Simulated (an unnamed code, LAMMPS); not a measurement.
**A frame of liquid calcium in ammonia from 230 K, run at 300 K (111 atoms): a short ab initio trajectory**

Aim: follow a frame of liquid calcium in ammonia from 230 K, run at 300 K (111 atoms) for a short time with forces from DFT, then look at structure and electrons in the last frame.

Calculated with the unnamed code; Kohn-Sham DFT, PBE, PAW (set soft_2), plane waves.

**1. Starting point**

The cell holds 111 atoms: 27 N, 81 H and 3 Ca. Its edges and angles: a = 11.343 Å, b = 11.343 Å, c = 11.343 Å, α = 90.0°, β = 90.0°, γ = 90.0°. 27 NH3, 3 Ca placed at random, at 0.66 g/cm³; overlaps pushed apart, then 10 ps at 330 K with divalent ions of Li, Roberts, Chakravorty and Merz (J. Chem. Theory Comput. 9, 2733 (2013)); MMFF94 bonds, angles, torsions, charges and radii (Halgren, J. Comput. Chem. 17, 490 (1996)) in harmonic and 12-6 forms; charges of ions scaled by 0.5. Snapshot after 20 ps at 230 K and fixed volume.

What the set-up can't give: The network of contacts between molecules at the start is that of the classical potential that made the cell. The functional has no dispersion term, which matters for the binding between molecules or layers. The density was typed from a rule of thumb and may lie off the real one at this temperature. The cell was made at 230 K but the dynamics is set to 300 K: the trajectory isn't one at 230 K. Only the Γ point is sampled, in a cell whose shortest periodic width is 11 Å.

**2. Making the structure**

A classical potential supplies the starting structure, since it reaches far longer times than DFT.

This step: classical MD, divalent ions of Li, Roberts, Chakravorty and Merz (J. Chem. Theory Comput. 9, 2733 (2013)); MMFF94 bonds, angles, torsions, charges and radii (Halgren, J. Comput. Chem. 17, 490 (1996)) in harmonic and 12-6 forms; charges of ions scaled by 0.5 (LAMMPS 22 Jul 2025 - Update 4).

in.lmp reads:

```
# liquid calcium in ammonia
units real
atom_style full
boundary p p p
bond_style harmonic
angle_style harmonic
dihedral_style opls
improper_style harmonic
special_bonds lj 0 0 0.5 coul 0 0 0.75
read_data data.lmp
neigh_modify delay 0 every 1 check yes one 4000
comm_modify cutoff 12.0
timestep 0.5
thermo_style custom step time temp pe press density
thermo_modify norm yes
# push overlapping molecules apart
pair_style soft 2.6
pair_coeff * * 0.0
variable a equal ramp(1,60)
fix ad all adapt 1 pair soft a * * v_a
velocity all create 330 665564 mom yes dist gaussian
fix lim all nve/limit 0.03
fix lan all langevin 330 330 50 665565 zero yes
thermo 1000
run 3000 post no
unfix ad
pair_style lj/cut/coul/long 9.0
pair_modify mix arithmetic tail yes
pair_coeff 1 1 0.0721 3.4450   # N
pair_coeff 2 2 0.0100 1.2000   # H
pair_coeff 3 3 0.0979 2.9132   # Ca
kspace_style pppm 1.0e-4
thermo 100
minimize 1e-5 1e-3 300 3000
# [... 15 lines left out ...]
compute msd all msd com yes
thermo 5000
fix md all nvt temp 230 230 100
run 20000 post no
print "== T230: mean square displacement over the hold $(c_msd[4]:%.2f) A^2"
unfix md
uncompute msd
write_dump all custom T230.dump id type xs ys zs modify sort id
```

Command:

```sh
lmp -in in.lmp -log none -nocite
```

Numbers of over 12 decimals in the logs are rounded to 6 here.

The program printed:

```text
LAMMPS (22 Jul 2025 - Update 4)
Reading data file ...
  orthogonal box = (0 0 0) to (11.34302 11.34302 11.34302)
  111 atoms
  orthogonal box = (0 0 0) to (11.34302 11.34302 11.34302)
  81 bonds
  81 angles
   Step          Time           Temp          PotEng         Press         Density
         0   0              330            0.061454883    4358.6097      0.66000028
      1000   500            387.14965      0.63673076     9917.1232      0.66000028
      2000   1000           301.91052      0.5364472      6086.1704      0.66000028
      3000   1500           292.65116      0.64101353     12742.222      0.66000028
PPPM initialization ...
WARNING: System is not charge neutral, net charge = -0.00033
  G vector (1/distance) = 0.31198445
  grid = 8 8 8
  estimated relative force accuracy = 3.9627303e-05
   Step          Time           Temp          PotEng         Press         Density
[... 14 lines left out ...]
      2000   1000           273.3194      -3.4169012     -5182.2105      0.66000028
   Step          Time           Temp          PotEng         Press         Density
      2000   1000           273.3194      -3.4169012     -5182.2105      0.66000028
[... 5 lines left out ...]
   Step          Time           Temp          PotEng         Press         Density
[... 4 lines left out ...]
   Step          Time           Temp          PotEng         Press         Density
[... 2 lines left out ...]
     25000   24000          227.97325     -3.6911543     -5866.0799      0.66000028
     30000   29000          213.12198     -3.7152853     -2521.7254      0.66000028
     35000   34000          213.43365     -3.601223      -3829.4031      0.66000028
     37000   36000          244.65333     -3.6247635      4867.6155      0.66000028
== T230: mean square displacement over the hold 91.51 A^2
```

The input also reads data.lmp (atoms, bonds and types; not printed here).

**3. Single point at the start**

A single point comes first, to see the forces before anything moves.

input.yaml reads:

```yaml
crystal:
  lattice:
    - [11.34302, 0.0, 0.0]
    - [0.0, 11.34302, 0.0]
    - [0.0, 0.0, 11.34302]
  atoms:
    - { symbol: "N", position: [0.24047, 0.33274, 0.81092] }
    - { symbol: H, position: [0.22555, 0.42008, 0.81837] }
    - { symbol: H, position: [0.19795, 0.29108, 0.87499] }
    - { symbol: H, position: [0.32287, 0.33254, 0.82864] }
    - { symbol: "N", position: [0.38183, 0.2798, 0.54924] }
    - { symbol: H, position: [0.37666, 0.35533, 0.50373] }
    - { symbol: H, position: [0.40055, 0.30835, 0.63314] }
    - { symbol: H, position: [0.45379, 0.24221, 0.50907] }
    - { symbol: "N", position: [0.43719, 0.44229, 0.08852] }
    - { symbol: H, position: [0.39843, 0.36299, 0.07386] }
    - { symbol: H, position: [0.44931, 0.47638, 0.00563] }
    - { symbol: H, position: [0.52256, 0.42588, 0.11364] }
    - { symbol: "N", position: [0.2804, 0.71214, 0.16431] }
    - { symbol: H, position: [0.29379, 0.79852, 0.18018] }
    - { symbol: H, position: [0.26529, 0.71276, 0.07598] }
    - { symbol: H, position: [0.19205, 0.70353, 0.19117] }
    - { symbol: "N", position: [0.68618, 0.2667, 0.6788] }
    - { symbol: H, position: [0.68077, 0.3564, 0.68369] }
    - { symbol: H, position: [0.77545, 0.24917, 0.68271] }
    - { symbol: H, position: [0.67125, 0.24745, 0.59134] }
    - { symbol: "N", position: [0.93766, 0.60592, 0.39241] }
    - { symbol: H, position: [0.92922, 0.66211, 0.46229] }
    - { symbol: H, position: [0.01456, 0.62278, 0.35003] }
    - { symbol: H, position: [0.87761, 0.63785, 0.33518] }
    - { symbol: "N", position: [0.77117, 0.58808, 0.61502] }
    - { symbol: H, position: [0.79122, 0.65749, 0.67077] }
    - { symbol: H, position: [0.84357, 0.57812, 0.56265] }
    - { symbol: H, position: [0.71341, 0.62052, 0.55515] }
    - { symbol: "N", position: [0.32631, 0.58232, 0.45801] }
    - { symbol: H, position: [0.36546, 0.62265, 0.52698] }
    - { symbol: H, position: [0.2552, 0.63469, 0.45371] }
    - { symbol: H, position: [0.27895, 0.50504, 0.48718] }
    - { symbol: "N", position: [0.69149, 0.79344, 0.91437] }
    - { symbol: H, position: [0.60305, 0.80119, 0.89456] }
    - { symbol: H, position: [0.70804, 0.86211, 0.97262] }
    - { symbol: H, position: [0.72561, 0.82516, 0.83894] }
    - { symbol: "N", position: [0.09415, 0.45909, 0.54968] }
    - { symbol: H, position: [0.11053, 0.49571, 0.46545] }
    - { symbol: H, position: [0.11979, 0.53077, 0.59265] }
    - { symbol: H, position: [0.00299, 0.46309, 0.54486] }
    - { symbol: "N", position: [0.00546, 0.73564, 0.61605] }
    - { symbol: H, position: [0.96254, 0.8151, 0.61309] }
    - { symbol: H, position: [0.94887, 0.66531, 0.6324] }
    - { symbol: H, position: [0.05935, 0.74321, 0.68506] }
    - { symbol: "N", position: [0.81142, 0.96384, 0.54606] }
    - { symbol: H, position: [0.82391, 0.88058, 0.51528] }
    - { symbol: H, position: [0.72602, 0.96457, 0.57939] }
    - { symbol: H, position: [0.79858, 0.01331, 0.4685] }
    - { symbol: "N", position: [0.8145, 0.52217, 0.0753] }
    - { symbol: H, position: [0.8935, 0.55018, 0.0934] }
    - { symbol: H, position: [0.78346, 0.58563, 0.01917] }
    - { symbol: H, position: [0.76675, 0.53484, 0.15463] }
    - { symbol: "N", position: [0.62918, 0.532, 0.84027] }
    - { symbol: H, position: [0.54954, 0.52286, 0.80706] }
    - { symbol: H, position: [0.62718, 0.61387, 0.87875] }
    - { symbol: H, position: [0.68414, 0.54017, 0.77102] }
    - { symbol: "N", position: [0.92973, 0.26134, 0.91724] }
    - { symbol: H, position: [0.99323, 0.21672, 0.87578] }
    - { symbol: H, position: [0.94964, 0.35078, 0.92794] }
    - { symbol: H, position: [0.93626, 0.22377, 0.99961] }
    - { symbol: "N", position: [0.54788, 0.74792, 0.15299] }
    - { symbol: H, position: [0.62506, 0.74518, 0.10803] }
    - { symbol: H, position: [0.48451, 0.75269, 0.08769] }
    - { symbol: H, position: [0.55463, 0.82975, 0.19338] }
    - { symbol: "N", position: [0.5129, 0.20486, 0.87442] }
    - { symbol: H, position: [0.55473, 0.13392, 0.91079] }
    - { symbol: H, position: [0.4436, 0.17969, 0.82972] }
    - { symbol: H, position: [0.56602, 0.22963, 0.80834] }
    - { symbol: "N", position: [0.42868, 0.76596, 0.62541] }
    - { symbol: H, position: [0.48871, 0.81996, 0.58743] }
    - { symbol: H, position: [0.35361, 0.80189, 0.59492] }
    - { symbol: H, position: [0.42951, 0.76982, 0.71526] }
    - { symbol: "N", position: [0.01353, 0.0684, 0.23214] }
    - { symbol: H, position: [0.97402, 0.14477, 0.23068] }
    - { symbol: H, position: [0.97894, 0.0282, 0.30626] }
    - { symbol: H, position: [0.09595, 0.08269, 0.26086] }
    - { symbol: "N", position: [0.54022, 0.02857, 0.61799] }
    - { symbol: H, position: [0.59704, 0.09106, 0.65321] }
    [... 27 atom lines left out ...]
    - { symbol: H, position: [0.00397, 0.8267, 0.3727] }
    - { symbol: H, position: [0.03215, 0.89748, 0.24531] }
    - { symbol: H, position: [0.96717, 0.76879, 0.24713] }
    - { symbol: Ca, position: [0.15086, 0.24478, 0.59265] }
    - { symbol: Ca, position: [0.7074, 0.33534, 0.93249] }
    - { symbol: Ca, position: [0.4388, 0.59004, 0.26251] }
kpoints:
  mp_grid: { grid: [1, 1, 1] }
hamiltonian:
  xc: pbe
scf:
  occupations: { method: fermi_dirac, width: 0.05 }
output:
  forces: true
  stress: true
```

Command:

```sh
dft run input.yaml --threads 4 --pin off --max-ram 8192MiB --backend cpu --events-out ev --progress --plain --runs-dir out
```

The program printed:

```text
Engine: dft, x86_64-unknown-linux-gnu
Pseudopotentials: kind: paw
Pseudopotential: N, paw, valence charge 5, recommended cutoff 420 eV (normal), N.paw
Pseudopotential: H, paw, valence charge 1, recommended cutoff 420 eV (normal), H.paw
Pseudopotential: Ca, paw, valence charge 10, recommended cutoff 420 eV (normal), Ca.paw
[... 5 lines on functional and potentials left out ...]
Crystal: 111 atoms, lattice volume = 1459.439 Å³
Basis set: ecut = 420 eV, 28425 PW (Γ), exchange–correlation on 160×160×160 points (8 copies of the dense FFT grid, shifted against one another)
Bands: 234, of which v1, the nominal top of the filled ones, is band 123 counted from 1 (122 counted from 0)
Symmetry: 1 space group operations
Space group: P1 (ITA 1), of the structure as read, at distance tolerance 1.1e-4 Å
k-points: 1
[... 7 lines on functional and potentials left out ...]
Initial density: superposition of atomic densities (neutral atoms: chi_scale 0, normalization atom), corrected by the library's trained network
Initial wavefunctions: pseudopotential atomic-orbital guess
Functional: x = pbe(κ = 0.804, μ = 0.219515), c = pbe(β = 0.066725)
SCF iter   1: F=—  HF=-17131.115191 eV  |F-HF|=—  |Δ(HF+E_count)|=         —  Δρ=4.98e-3  dr2=2.34e0  ethr=1.77e-3  ⟨swp⟩=10.0  Hψ=1264  notcnv=0  defer=69
preconditioner: auto → LDOS  [metal: Δε(μ)=0.101 eV  Ē_g=11.899 eV  σ=0.050 eV  W_gap=0.46  n_scr=202 (ndim 8)  ℏωp=12.6 eV  f_vac=0.310  D(μ)=22.30/eV (n_scr^D=122)  β→1.0]
SCF iter   2: F=—  HF=-17130.639594 eV  |F-HF|=—  |Δ(HF+E_count)|=   4.76e-1  Δρ=3.27e-3  dr2=3.26e-1  ethr=9.51e-4  ⟨swp⟩=2.0  Hψ=302  notcnv=0  defer=82
SCF iter   3: F=—  HF=-17130.726296 eV  |F-HF|=—  |Δ(HF+E_count)|=   8.67e-2  Δρ=3.05e-3  dr2=2.74e-1  ethr=1.33e-4  ⟨swp⟩=2.0  Hψ=279  notcnv=0  defer=82
SCF iter   4: F=—  HF=-17130.695704 eV  |F-HF|=—  |Δ(HF+E_count)|=   3.06e-2  Δρ=7.33e-4  dr2=3.72e-2  ethr=1.11e-4  ⟨swp⟩=2.0  Hψ=263  notcnv=0  defer=82
SCF iter   5: F=—  HF=-17130.706150 eV  |F-HF|=—  |Δ(HF+E_count)|=   1.04e-2  Δρ=4.71e-4  dr2=1.15e-2  ethr=1.51e-5  ⟨swp⟩=2.0  Hψ=339  notcnv=0  defer=83
SCF iter   6: F=—  HF=-17130.708209 eV  |F-HF|=—  |Δ(HF+E_count)|=   2.06e-3  Δρ=3.53e-4  dr2=5.66e-3  ethr=4.69e-6  ⟨swp⟩=2.0  Hψ=236  notcnv=0  defer=83
SCF iter   7: F=—  HF=-17130.708729 eV  |F-HF|=—  |Δ(HF+E_count)|=   5.21e-4  Δρ=1.81e-4  dr2=1.68e-3  ethr=2.30e-6  ⟨swp⟩=2.0  Hψ=247  notcnv=0  defer=83
SCF iter   8: F=—  HF=-17130.708947 eV  |F-HF|=—  |Δ(HF+E_count)|=   2.18e-4  Δρ=9.25e-5  dr2=5.06e-4  ethr=6.84e-7  ⟨swp⟩=2.0  Hψ=235  notcnv=0  defer=83
SCF iter   9: F=—  HF=-17130.709022 eV  |F-HF|=—  |Δ(HF+E_count)|=   7.49e-5  Δρ=4.75e-5  dr2=1.28e-4  ethr=2.06e-7  ⟨swp⟩=2.0  Hψ=238  notcnv=0  defer=83
SCF iter  10: F=—  HF=-17130.709061 eV  |F-HF|=—  |Δ(HF+E_count)|=   3.88e-5  Δρ=2.83e-5  dr2=3.77e-5  ethr=5.21e-8  ⟨swp⟩=2.0  Hψ=217  notcnv=0  defer=83
SCF iter  11: F=—  HF=-17130.708004 eV  |F-HF|=—  |Δ(HF+E_count)|=   1.06e-3  Δρ=1.31e-5  dr2=8.92e-6  ethr=1.53e-8  ⟨swp⟩=2.0  Hψ=220  notcnv=0  defer=83
SCF iter  12: F=—  HF=-17130.708006 eV  |F-HF|=—  |Δ(HF+E_count)|=   1.22e-6  Δρ=6.60e-6  dr2=2.38e-6  ethr=3.63e-9  ⟨swp⟩=2.0  Hψ=226  notcnv=0  defer=83
SCF iter  13: F=—  HF=-17130.708006 eV  |F-HF|=—  |Δ(HF+E_count)|=   4.12e-7  Δρ=4.23e-6  dr2=8.88e-7  ethr=9.66e-10  ⟨swp⟩=2.0  Hψ=228  notcnv=0  defer=83
SCF iter  14: F=—  HF=-17130.708006 eV  |F-HF|=—  |Δ(HF+E_count)|=   4.92e-8  Δρ=2.65e-6  dr2=3.21e-7  ethr=3.61e-10  ⟨swp⟩=2.0  Hψ=268  notcnv=0  defer=83
SCF iter  15: F=—  HF=-17130.708006 eV  |F-HF|=—  |Δ(HF+E_count)|=   3.13e-8  Δρ=1.75e-6  dr2=1.10e-7  ethr=1.30e-10  ⟨swp⟩=2.0  Hψ=268  notcnv=0  defer=83
SCF iter  16: F=-17130.708006 eV  HF=-17130.708006 eV  |F-HF|=1.20e-8  |Δ(HF+E_count)|=   5.93e-9  Δρ=1.01e-6  dr2=3.84e-8  ethr=4.07e-11  ⟨swp⟩=4.0  Hψ=542  notcnv=0
SCF 1 converged in 16 iterations: F = -17130.708006 eV  dr2 = 3.84e-8
  greatest PAW one-centre occupation: 0.995 electrons in one spin orbital (limit 2), on the Ca atom at site 108 (counted from 0), in its partial waves of l = 0
SCF converged after 16 iterations
Free energy (F): -17130.708006 eV
Harris-Foulkes:  -17130.708006 eV  (|F-HF|=1.20e-8)
Internal energy: -17130.429501 eV  (E = F + TS)
E sigma→0 (E₀):  -17130.568754 eV
Entropy (-TS):   -0.278505 eV (-2.509 meV/atom)
Fermi energy:    2.005633 eV
--- Per-component energies (eV) ---
  E_band       = -2728.440698
  E_kinetic    = 5529.948681
  E_local      = -21450.156444  (includes V_loc(G=0)·N_el)
  E_nonlocal   = 1574.178496
  E_hartree    = 7947.389893
  E_xc         = -2747.690740
  E_vxc        = -3492.314801  (∫ρ·V_xc dr)
  E_paw        = -6072.985486  (= ΣΔE_a)
  E_vpaw       = -784.769336  (= ΣTr[D̂ρ^β])
  E_aug_tail   = -0.104020  (compensation charges beyond the density's cutoff)
  E_ewald      = -1911.009881
  E_smearing   = -0.278505  (= −TS)
  E_closure    = -0.000000  (closes the sum)
  Σ components = -17130.708006   (vs F -17130.708006, Δ=0.00e0)
--- Forces (eV/Å), atoms counted from 1 ---
  atom   1  N     -2.25991444     0.28526727    -2.46208152
  atom   2  H     -0.87448849     0.94561224     0.09915766
  atom   3  H     -0.69350779    -0.59572233     1.27990547
  atom   4  H      3.58264305    -0.65278884     0.79891624
  atom   5  N     -0.41126439    -0.46754265     0.34645788
  atom   6  H     -0.39620856     1.08410343    -0.81361072
  atom   7  H      0.51335230    -0.22534247     0.15032093
  atom   8  H      0.00423754    -0.21478646     0.39680994
  atom   9  N      0.31537083     0.76959440     0.16511441
  atom  10  H     -0.26071613    -0.45435380     0.22133483
  atom  11  H     -0.28875390     0.31329605    -0.18455861
  atom  12  H      0.29328632    -0.47219539     0.07340875
  atom  13  N     -1.45614676    -0.60194685     0.29043684
  atom  14  H      0.28345719     0.92509425     0.37082514
[...]
atom 110  Ca     0.02688550     0.25314475     0.35454685
  atom 111  Ca    -0.03550839    -0.02274742    -0.09622418
  max |Σ_I F_I| component: 9.90e-5 eV/Å
--- Stress (GPa, compression-positive) ---
        3.193501       0.001622       0.319656
        0.001622       1.363479      -0.145683
        0.319656      -0.145683       1.708862
  P = ⅓ Tr σ = 2.0886 GPa (20.886 kbar)
```

The job ended after 14 s (4 threads of Intel Xeon Platinum 8259CL at 2.50GHz (Skylake/Cascade Lake), shared host; peak memory 1.4 GiB; 52 s of CPU time).

Reading the cycles: dr2 is the Hartree energy of the density residual (eV), the measure of convergence; HF is the Harris–Foulkes estimate of the energy, which meets the free energy F at convergence.

Numbers from this run:

| Quantity | Value |
| --- | --- |
| free energy | -17130.7080 eV |
| free energy per atom | -154.3307 eV/atom |
| SCF cycles | 16 |
| pressure | 2.089 GPa |
| r.m.s. force component | 0.7987 eV/Å |
| longest force | 3.728 eV/Å |
| Fermi energy | 2.006 eV |

The r.m.s. force component of 0.80 eV/Å and the pressure of 2.1 GPa set the starting point.

Length of the force by element:

```csv
element,coordination,atoms,mean length of the force (eV/Å),spread,least,most
Ca,all,3,0.314,0.148,0.105,0.436
H,all,81,1.02,0.679,0.159,3.73
N,all,27,1.63,0.809,0.434,3.35
```

[end of part 1 of 3]

[Logs are printed without paths, hosts, clocks, repeated set-up lines and the standing remarks that a program may print on its own settings, such as how far it seeks lower states.]

[Hosts, paths, dates, database ids (printed as entryN), source tags and the programs' standing remarks are cut or masked in the printed files.]

[The MMFF94 radii named for the starting cell were scaled by 0.96; in molecules described by MMFF94, hydrogen bound to N, O or S took a small fixed 12-6 site in their place.]
